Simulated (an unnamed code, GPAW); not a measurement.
## TiSeS (model structure): what the settings do to the optical spectrum

Aim: to see which settings the spectrum of TiSeS (model structure) depends on. The structure is a model built here, which may or may not match a known phase. The cell is first relaxed with the unnamed code.

Main program and level: GPAW 26.7.0; DFT, revPBE, plane-wave PAW (GPAW data sets), scalar-relativistic, RPA, optical limit.

Report form: the programs' logs are mostly left out.

## Step 1: The structure

The cell holds 3 atoms: 1 Se, 1 Ti and 1 S. Cell: a = 3.955 Å, b = 3.955 Å, c = 30.186 Å, α = 90.0°, β = 90.0°, γ = 120.0°. All Sn replaced by Ti in a single layer of SnSeS. Vacuum lies along c. The height across the vacuum is the one that the program set for its solve, not the one typed.

## Step 2: Relaxation

Spectra hang on bond lengths, so the cell is first brought to its minimum.

This step: DFT, revPBE, plane-wave PAW, default files, scalar-relativistic, relaxation (unnamed code).

input.yaml

```yaml
crystal:
  lattice:
    - [3.9554440016, 5.8e-09, 0.0]
    - [-1.9777220058, 3.4255149857, 0.0]
    - [0.0, 0.0, 19.0352208]
  atoms:
    - { symbol: Se, position: [0.0, 0.0, 0.58386608] }
    - { symbol: Ti, position: [0.3333333333, 0.6666666667, 0.49596663] }
    - { symbol: S, position: [0.6666666667, 0.3333333333, 0.41613392] }
  periodic: [true, true, false]
kpoints:
  mp_grid: { grid: [7, 7, 1] }
scf:
  occupations: { method: fermi_dirac, width: 0.05 }
hamiltonian:
  xc: revpbe
output:
  forces: true
  stress: true
relax:
  f_tol: 0.02
  max_steps: 50
  cell: {}
```

Launch:

```
$ dft run input.yaml --threads 1 --pin off --max-ram 4096MiB --backend cpu --events-out ev --progress --plain --runs-dir out
```

Run time: 54 s. Hardware: 1 thread of Arm Neoverse V1, shared host; peak memory 0.51 GiB.

With the open boundary the program solves in a cell lengthened to 30.2 Å along the normal; volumes below are of that cell.

Step by step:

```tsv
step	energy less that of the first step (eV)	largest force component (eV/Å)	volume (Å³)
1	0.0000	2.1848	409.00
2	-0.7014	0.9426	398.25
3	-1.1309	0.7988	359.90
4	-1.2876	0.6347	335.53
5	-1.3340	0.2378	316.77
6	-1.3386	0.0407	321.16
7	-1.3389	0.0010	320.17
8*	-1.3374	0.0017	320.17
```

Relaxation steps marked * repeat the geometry before them on a plane-wave basis chosen anew for their cell, so energy and pressure can jump there.

Forces are held to the 6 operations that the run works with; a distortion that breaks them can't arise in this run.

```tsv
cell as run	before	after	change
a (Å)	3.955	3.500	-11.5 %
b (Å)	3.955	3.500	-11.5 %
```

The atoms that moved most (Å, along periodic axes as changes of fractional coordinates times the final cell, across vacuum about the mean position):

```tsv
atom	dx	dy	dz	length
S3	0.000	0.000	0.131	0.131
Se1	0.000	0.000	-0.085	0.085
Ti2	0.000	0.000	-0.046	0.046
```

The relaxed structure:

```
Se Ti S
1.0
     3.49966    0.00000    0.00000
    -1.74983    3.03079    0.00000
     0.00000    0.00000   30.18564
Se Ti S
1 1 1
Direct
  0.00000 0.00000 0.36536
  0.33333 0.66667 0.31125
  0.66667 0.33333 0.26675
```

The relaxation ends with a largest force component of 0.0017 eV/Å.

## Step 3: Ground state

The self-consistent density comes first; it also tells whether there is a gap, which decides the occupations and the need for a Drude term.

This step: DFT, revPBE, plane-wave PAW (GPAW data sets), scalar-relativistic, ground state (GPAW 26.7.0).

The cell differs from the one that the last finished run ended in (c 30.186 → 19.035 Å).

gs.py

```python
from ase import Atoms
from ase.dft.bandgap import bandgap
from gpaw import GPAW, PW, FermiDirac

atoms = Atoms(['Se', 'Ti', 'S'],
              cell=[[3.499656298893, 0.000000005119, 0.000000000000],
                    [-1.749828153880, 3.030791256796, 0.000000000000],
                    [0.000000000000, 0.000000000000, 19.035220800000]],
              scaled_positions=[[0.000000000000, 0.000000000000, 0.578190454600],
                                [0.333333333333, 0.666666666667, 0.492374933200],
                                [0.666666666667, 0.333333333333, 0.421809545400]],
              pbc=[True, True, False])
atoms.calc = GPAW(mode=PW(500), xc='revPBE', kpts={'size': (7, 7, 1), 'gamma': True},
                  occupations=FermiDirac(0.05), maxiter=150, txt='gs.txt')
print('energy (eV)', atoms.get_potential_energy())
print('Fermi level (eV)', atoms.calc.get_fermi_level())
print('valence electrons', atoms.calc.get_number_of_electrons())
print('gap (eV)', bandgap(atoms.calc, output=None)[0])
print('direct gap (eV)', bandgap(atoms.calc, direct=True, output=None)[0])
atoms.calc.write('gs.gpw')
```

Launch:

```
$ OMP_NUM_THREADS=1 python gs.py
```

Numbers from this step:

* energy: -17.02 eV
* Fermi energy: -1.821 eV
* electrons: 24

There are states at the Fermi level within the smearing, so the occupations stay smeared and the carriers get a Drude term.

## Step 4: Bands for the response

At the fixed density, many empty bands are solved on the mesh of the response, since the spectrum sums over them.

This step: DFT, revPBE, plane-wave PAW (GPAW data sets), scalar-relativistic, bands at fixed density (GPAW 26.7.0).

nscf.py

```python
from ase.dft.bandgap import bandgap
from gpaw import GPAW, FermiDirac

calc = GPAW('gs.gpw').fixed_density(kpts={'size': (30, 30, 1), 'gamma': True}, nbands=54, convergence={'bands': 48},
                                    occupations=FermiDirac(0.05), txt='nscf.txt')
print('gap (eV)', bandgap(calc, output=None)[0])
print('direct gap (eV)', bandgap(calc, direct=True, output=None)[0])
print('top band over the Fermi level (eV)', min(calc.get_eigenvalues(kpt=k)[47] for k in range(len(calc.get_ibz_k_points()))) - calc.get_fermi_level())
calc.write('full.gpw', mode='all')
```

Launch:

```
$ OMP_NUM_THREADS=1 python nscf.py
```

## Step 5: Dielectric function, RPA

Local fields let the induced charge screen the field inside the cell, which as a rule lowers ε, most along directions where the density is uneven.

This step: DFT, revPBE, plane-wave PAW (GPAW data sets), scalar-relativistic, RPA, optical limit (GPAW 26.7.0).

df.py

```python
from gpaw.response.df import DielectricFunction

df = DielectricFunction('full.gpw', frequencies={'type': 'nonlinear', 'domega0': 0.03, 'omega2': 8},
                        ecut=50,
                        eta=0.15,
                        nbands=48,
                        truncation='2D',
                        rate=0.1,
                        txt='df.txt')
for direction in ['x', 'z']:
    df.get_polarizability(xc='RPA', direction=direction, filename=f'df_{direction}.csv')
```

Launch:

```
$ OMP_NUM_THREADS=1 python df.py
```

This step gave:

- strongest absorbance peak: 4.374 eV
- peak absorbance: 11.07 %

The absorbance of the free sheet, E ∥ x has structure finer than the step of the table below, so its rows give means over 0.5 eV, whole bins alone (the curve runs from 0.305 to 15.0 eV). Peaks (eV: height): 1.38: 10.3, 4.38: 11.1, 10.10: 10.1.

Table of absorbance of the free sheet, E ∥ x by photon energy; means over each step:

photon energy (eV), absorbance of the free sheet, E ∥ x (%) and a bar from the least value:
```
      1.0        5.5 #######
      1.5        8.3 ###################
      2.0        4.5 ###
      2.5        5.0 ####
      3.0        5.8 ########
      3.5        8.4 ###################
      4.0       10.9 ##############################
      4.5       10.9 ##############################
      5.0        8.9 #####################
      5.5        7.6 ################
      6.0        5.5 #######
      6.5        4.0 #
      7.0        3.9 
      7.5        5.9 ########
      8.0        5.5 #######
      8.5        6.9 #############
      9.0        8.8 #####################
      9.5        8.8 #####################
     10.0        9.6 ########################
     10.5        9.2 ######################
     11.0        7.5 ###############
     11.5        6.7 ############
     12.0        6.6 ############
     12.5        6.9 #############
     13.0        6.1 #########
     13.5        6.1 #########
     14.0        6.3 ##########
     14.5        5.6 #######
```

## Step 6: Carrier damping, 0.01 eV

The Drude term's damping is changed.

df.py, as its differences from that of step 5:

```diff
@@ -7,5 +7,5 @@
                         truncation='2D',
-                        rate=0.1,
+                        rate=0.01,
                         txt='df.txt')
-for direction in ['x', 'z']:
+for direction in ['x']:
     df.get_polarizability(xc='RPA', direction=direction, filename=f'df_{direction}.csv')
```

Launch:

```
$ OMP_NUM_THREADS=1 python df.py
```

This step gave:

```
peak absorbance : 11.06 %
```

The absorbance of the free sheet has structure finer than the step of the table below, so its rows give means over 0.5 eV, whole bins alone (the curve runs from 0.305 to 15.0 eV). Peaks (eV: height): base run 1.38: 10.3, 4.38: 11.1, 10.10: 10.1; carrier damping, 0.01 eV 1.38: 10.2, 4.38: 11.1, 10.10: 10.1.

The runs together. Table of absorbance of the free sheet by photon energy; means over each step:

```tsv
photon energy (eV)	base run (%)	carrier damping, 0.01 eV (%)
1.0	5.49	5.27
1.5	8.33	8.24
2.0	4.50	4.45
2.5	4.96	4.92
3.0	5.81	5.79
3.5	8.44	8.42
4.0	10.9	10.8
4.5	10.9	10.9
5.0	8.87	8.86
5.5	7.65	7.64
6.0	5.46	5.46
6.5	4.04	4.03
7.0	3.91	3.91
7.5	5.87	5.87
8.0	5.52	5.51
8.5	6.90	6.90
9.0	8.83	8.83
9.5	8.78	8.78
10.0	9.57	9.57
10.5	9.15	9.15
11.0	7.51	7.51
11.5	6.67	6.67
12.0	6.63	6.63
12.5	6.86	6.86
13.0	6.06	6.06
13.5	6.08	6.08
14.0	6.26	6.26
14.5	5.63	5.63
```

The strongest peak stays at 4.37 eV.

## Step 7: Another setting tried

In this try the input is made faulty on purpose, to show what that does.

df.py, as its differences from that of step 6:

```diff
@@ -4,6 +4,6 @@
                         ecut=50,
-                        eta=0.15,
+                        eta=2.0,
                         nbands=48,
                         truncation='2D',
-                        rate=0.01,
+                        rate=0.1,
                         txt='df.txt')
```

Launch:

```
$ OMP_NUM_THREADS=1 python df.py
```

The run finished. A setting was moved off its sound value on purpose, so it serves as a test and not as the result.

The fault put into the input: a broadening of electronvolts.

The base run's input doesn't have this fault.

The strongest peak, at 4.37 eV before, now lies at 10.2 eV. The lines are 2 eV wide here and 0.15 eV there, which moves peaks by itself.

The runs together. Absorbance of the free sheet against photon energy; read off at these points:

```tsv
photon energy (eV)	sound run (%)	this run (%)
0.500	2.22	1.22
0.750	3.41	1.04
1.000	5.11	1.27
1.250	8.91	1.64
1.382	10.3	1.86
1.500	8.52	2.07
1.750	5.88	2.51
2.000	4.27	2.94
2.250	4.18	3.35
2.500	5.16	3.74
2.750	5.33	4.12
3.000	5.64	4.48
3.250	6.97	4.83
3.500	8.15	5.16
3.750	10.6	5.47
4.000	10.7	5.73
4.250	11.1	5.95
4.380	11.1	6.05
4.500	11.0	6.12
4.750	10.4	6.24
5.000	8.69	6.30
5.250	7.97	6.32
5.500	7.88	6.30
5.750	6.43	6.26
6.000	5.48	6.21
6.250	4.56	6.16
6.500	4.03	6.11
6.750	3.58	6.08
7.000	3.70	6.08
7.250	4.98	6.10
7.500	6.35	6.14
7.750	5.55	6.21
8.000	5.44	6.29
8.250	5.86	6.39
8.500	6.77	6.50
8.750	8.31	6.61
9.000	8.92	6.71
9.250	8.99	6.81
9.500	8.71	6.89
9.750	8.82	6.94
10.000	9.86	6.98
10.096	10.1	6.98
10.250	9.61	6.99
10.500	9.12	6.97
10.750	8.48	6.94
11.000	7.43	6.88
11.250	6.93	6.81
11.500	6.66	6.74
11.750	6.49	6.66
12.000	6.55	6.57
12.250	7.09	6.49
12.342	7.24	6.46
12.500	6.92	6.40
12.750	6.34	6.31
13.000	6.00	6.22
13.250	5.96	6.13
13.500	6.03	6.04
13.750	6.31	5.95
14.000	6.35	5.85
14.250	5.89	5.75
14.500	5.61	5.65
14.750	5.53	5.54
```

## Step 8: Fewer bands

Transitions reach only as high as the empty bands summed, and the bands left out also lower the static response.

df.py, as its differences from that of step 7:

```diff
@@ -4,4 +4,4 @@
                         ecut=50,
-                        eta=2.0,
-                        nbands=48,
+                        eta=0.15,
+                        nbands=24,
                         truncation='2D',
```

Launch:

```
$ OMP_NUM_THREADS=1 python df.py
```

Read-outs, printed or worked out from the files:

| Item | Value |
| --- | --- |
| strongest absorbance peak | 4.405 eV |
| peak absorbance | 11.20 % |

The runs together. Absorbance of the free sheet against photon energy; read off at these points:

```tsv
photon energy (eV)	base run (%)	fewer bands (%)
0.500	2.22	2.22
0.750	3.41	3.41
1.000	5.11	5.10
1.250	8.91	8.91
1.382	10.3	10.3
1.500	8.52	8.59
1.750	5.88	5.95
2.000	4.27	4.32
2.250	4.18	4.21
2.500	5.16	5.17
2.750	5.33	5.34
3.000	5.64	5.65
3.250	6.97	7.01
3.500	8.15	8.19
3.750	10.6	10.6
4.000	10.7	10.8
4.250	11.1	11.2
4.380	11.1	11.2
4.425	11.1	11.2
4.500	11.0	11.1
4.750	10.4	10.6
5.000	8.69	8.89
5.250	7.97	8.09
5.500	7.88	7.93
5.750	6.43	-
6.000	5.48	-
6.250	4.56	-
6.500	4.03	-
6.750	3.58	-
7.000	3.70	-
7.250	4.98	-
7.500	6.35	-
7.750	5.55	-
8.000	5.44	-
8.250	5.86	-
8.500	6.77	-
8.750	8.31	-
9.000	8.92	-
9.250	8.99	-
9.500	8.71	-
9.750	8.82	-
10.000	9.86	-
10.096	10.1	-
10.250	9.61	-
10.500	9.12	-
10.750	8.48	-
11.000	7.43	-
11.250	6.93	-
11.500	6.66	-
11.750	6.49	-
12.000	6.55	-
12.250	7.09	-
12.342	7.24	-
12.500	6.92	-
12.750	6.34	-
13.000	6.00	-
13.250	5.96	-
13.500	6.03	-
13.750	6.31	-
14.000	6.35	-
14.250	5.89	-
14.500	5.61	-
14.750	5.53	-
```

The strongest peak goes from 4.37 to 4.40 eV.

## Step 9: Tetrahedron sum

Tetrahedron integration interpolates energies linearly between mesh points.

df.py, as its differences from that of step 8:

```diff
@@ -5,4 +5,5 @@
                         eta=0.15,
-                        nbands=24,
+                        nbands=48,
                         truncation='2D',
+                        integrationmode='tetrahedron integration',
                         rate=0.1,
```

Launch:

```
$ OMP_NUM_THREADS=1 python df.py
```

This step gave:

- strongest absorbance peak: 4.329 eV
- peak absorbance: 11.19 %

The tetrahedron sum gives smoother curves; where it departs from the point sum, at least one of the two isn't converged on this mesh.

The runs together. Table of absorbance of the free sheet by photon energy; read off at these points:

```tsv
photon energy (eV)	base run (%)	tetrahedron sum (%)
0.500	2.22	1.86
0.750	3.41	3.27
1.000	5.11	4.97
1.250	8.91	8.72
1.382	10.3	10.3
1.500	8.52	9.03
1.750	5.88	5.91
2.000	4.27	4.44
2.250	4.18	4.25
2.500	5.16	5.05
2.750	5.33	5.39
3.000	5.64	5.69
3.250	6.97	7.03
3.500	8.15	8.03
3.750	10.6	10.3
4.000	10.7	10.5
4.250	11.1	11.1
4.334	11.1	11.2
4.380	11.1	11.2
4.500	11.0	11.1
4.750	10.4	10.5
5.000	8.69	8.68
5.250	7.97	7.91
5.500	7.88	7.84
5.750	6.43	6.41
6.000	5.48	5.57
6.250	4.56	4.67
6.500	4.03	4.10
6.750	3.58	3.56
7.000	3.70	3.67
7.250	4.98	4.85
7.500	6.35	6.13
7.750	5.55	5.40
8.000	5.44	5.40
8.250	5.86	5.69
8.500	6.77	6.66
8.750	8.31	8.35
9.000	8.92	8.90
9.250	8.99	8.93
9.500	8.71	8.71
9.750	8.82	8.72
10.000	9.86	9.76
10.096	10.1	9.95
10.250	9.61	9.65
10.500	9.12	9.12
10.750	8.48	8.42
11.000	7.43	7.37
11.250	6.93	6.92
11.500	6.66	6.56
11.750	6.49	6.42
12.000	6.55	6.51
12.250	7.09	7.12
12.342	7.24	7.25
12.500	6.92	6.97
12.750	6.34	6.40
13.000	6.00	6.21
13.250	5.96	5.88
13.500	6.03	5.92
13.750	6.31	6.22
14.000	6.35	6.30
14.250	5.89	5.82
14.500	5.61	5.68
14.750	5.53	5.48
```

The strongest peak goes from 4.37 to 4.33 eV.

## Step 10: Coarser mesh, 12×12×1

A change of the response mesh tests the sum over the zone.

This step: DFT, revPBE, plane-wave PAW (GPAW data sets), scalar-relativistic, bands at fixed density (GPAW 26.7.0).

nscf.py, as its differences from that of step 4:

```diff
@@ -3,3 +3,3 @@
 
-calc = GPAW('gs.gpw').fixed_density(kpts={'size': (30, 30, 1), 'gamma': True}, nbands=54, convergence={'bands': 48},
+calc = GPAW('gs.gpw').fixed_density(kpts={'size': (12, 12, 1), 'gamma': True}, nbands=54, convergence={'bands': 48},
                                     occupations=FermiDirac(0.05), txt='nscf.txt')
```

Launch:

```
$ OMP_NUM_THREADS=1 python nscf.py
```

## Step 11: Dielectric function on the coarser mesh, 12×12×1

The spectrum is a sum over the zone, so the mesh is the first thing to converge.

This step: DFT, revPBE, plane-wave PAW (GPAW data sets), scalar-relativistic, RPA, optical limit (GPAW 26.7.0).

df.py, as its differences from that of step 9:

```diff
@@ -7,3 +7,2 @@
                         truncation='2D',
-                        integrationmode='tetrahedron integration',
                         rate=0.1,
```

Launch:

```
$ OMP_NUM_THREADS=1 python df.py
```

The sum runs over mesh points 0.17 Å⁻¹ apart with no interpolation, so peaks are partly noise of the mesh, and the Drude plasma energy, a sum over the Fermi surface, isn't converged.

The absorbance of the free sheet has structure finer than the step of the table below, so its rows give means over 0.5 eV, whole bins alone (the curve runs from 0.305 to 15.0 eV). Peaks (eV: height): base run 1.38: 10.3, 4.38: 11.1, 10.10: 10.1; dielectric function on the coarser mesh, 12×12×1 1.28: 10.8, 4.11: 11.4, 9.28: 9.69.

The runs together. The absorbance of the free sheet by photon energy; means over each step:

```tsv
photon energy (eV)	base run (%)	dielectric function on the coarser mesh, 12×12×1 (%)
1.0	5.49	6.06
1.5	8.33	7.16
2.0	4.50	5.03
2.5	4.96	4.72
3.0	5.81	5.96
3.5	8.44	8.37
4.0	10.9	10.9
4.5	10.9	10.8
5.0	8.87	8.88
5.5	7.65	7.61
6.0	5.46	5.46
6.5	4.04	4.02
7.0	3.91	3.96
7.5	5.87	5.79
8.0	5.52	5.61
8.5	6.90	6.97
9.0	8.83	8.56
9.5	8.78	9.09
10.0	9.57	9.36
10.5	9.15	9.26
11.0	7.51	7.34
11.5	6.67	6.87
12.0	6.63	6.61
12.5	6.86	6.73
13.0	6.06	6.09
13.5	6.08	6.07
14.0	6.26	6.25
14.5	5.63	5.73
```

## Step 12: Outcome

```json
{"strongest absorbance peak": "4.37 eV", "peak absorbance": "11.1 %"}
```

In the base run the highest peak of the absorbance, the carriers’ rise at the lowest energies apart, is 11.1 % of normally incident light, at 4.37 eV (E ∥ x, up to 15 eV). The carriers' damping of 0.1 eV is typed, not computed; it shapes the response at the lowest energies. The run has no spin polarisation; magnetic order or correlation, untested here, could change the spectrum. The sum runs over mesh points, so small or evenly spaced maxima can still be ripples of the mesh. GPAW gives the polarisability directly, with the Coulomb interaction cut off across the sheet. In this version of GPAW the matrix elements of the optical limit are incomplete, which can lower ε − 1 by up to a tenth where first-row anions or d states rule, and shift it by more in d metals. GPAW's carrier term has the form −ωp²/(ω + i·rate)², which damps like twice the rate and fails at low energy, so the curves leave the lowest energies out.

[Machine, clock and banner lines and Python warnings are left out of the logs.]

[Logs are printed without paths, hosts, clocks, repeated set-up lines and the standing remarks that a program may print on its own settings, such as how far it seeks lower states.]

[Hosts, paths, dates, database ids (printed as entryN), source tags and the programs' standing remarks are cut or masked in the printed files.]
